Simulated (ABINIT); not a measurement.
CdS (Hawleyite), treated twice.

```cif
data_structure
_symmetry_space_group_name_H-M 'P 1'
_symmetry_Int_Tables_number 1
_cell_length_a 4.1246
_cell_length_b 4.1246
_cell_length_c 4.1246
_cell_angle_alpha 60.000
_cell_angle_beta 60.000
_cell_angle_gamma 60.000
_cell_volume 49.62
loop_
_atom_site_label
_atom_site_type_symbol
_atom_site_fract_x
_atom_site_fract_y
_atom_site_fract_z
_atom_site_occupancy
Cd1 Cd 0.00000 0.00000 0.00000 1
S2 S 0.25000 0.25000 0.25000 1
```

The cell and positions come from the Crystallography Open Database and are kept as given unless a step says otherwise.

The first (ABINIT, G0W0 on LDA, norm-conserving files, 4×4×4 mesh, 251 bands, screening to 244.9 eV, Godby-Needs plasmon pole) moved the gap on the mesh from 0.86 eV to 2.12 eV.

Question: What gap does the second give (ABINIT, evGW0 on LDA, norm-conserving files, 4×4×4 mesh, 251 bands, screening to 244.9 eV, Godby-Needs plasmon pole, carried to self-consistency)?

2.31 eV, that is +0.19 eV from the first. Updating the levels in G widens the gap a little.

The 4×4×4 mesh is coarse for this cell, which bears on the long-range parts of exchange and screening.

The many-body steps are scalar-relativistic: spin-orbit coupling is not in them.

Wall times in the study that this comes from, which may hold more runs than are used here (ABINIT, LDA, CdS, 2 atoms, cutoff 47 Ha), all on 4 MPI ranks of Arm Neoverse V1, shared host:

| run | k-mesh | bands | screening cutoff | frequencies | runs | wall time |
| --- | --- | --- | --- | --- | --- | --- |
| SCF | 6×6×6 | – | – | – | 1 | 21 s |
| states at fixed density | 4×4×4 | 275 | – | – | 1 | 3.5 min |
| screening | 4×4×4 | 251 | 9 Ha | plasmon pole | 1 | 3.4 min |
| G0W0 self-energy | 4×4×4 | 251 | 9 Ha | plasmon pole | 1 | 93 s |
| evGW0 self-energy, one cycle | 4×4×4 | 251 | 9 Ha | plasmon pole | 4 | 25 min each |

Each time is that of one step. Some steps read the files of earlier runs, which need not all be listed here.

[Paths, hosts, dates, memory and timing lines, banners, echoed tables and standing remarks are left out of the program output.]

[Logs are printed without paths, hosts, clocks, repeated set-up lines and the standing remarks that a program may print on its own settings, such as how far it seeks lower states.]

[Runs of the session that timed out or met a known fault of the program may be left out.]

[Hosts, paths, dates, database ids (printed as entryN), source tags and the programs' standing remarks are cut or masked in the printed files.]

[G0W0 gaps are taken among the corrected bands and points alone; a level outside them can change the order at an edge.]

[Where the unnamed code stands beside ABINIT at settings called matched, ABINIT's density can come from a denser mesh and the files from another edition; pairs whose starting gaps differed by over 0.03 eV were left out, so agreement reads better than it is.]
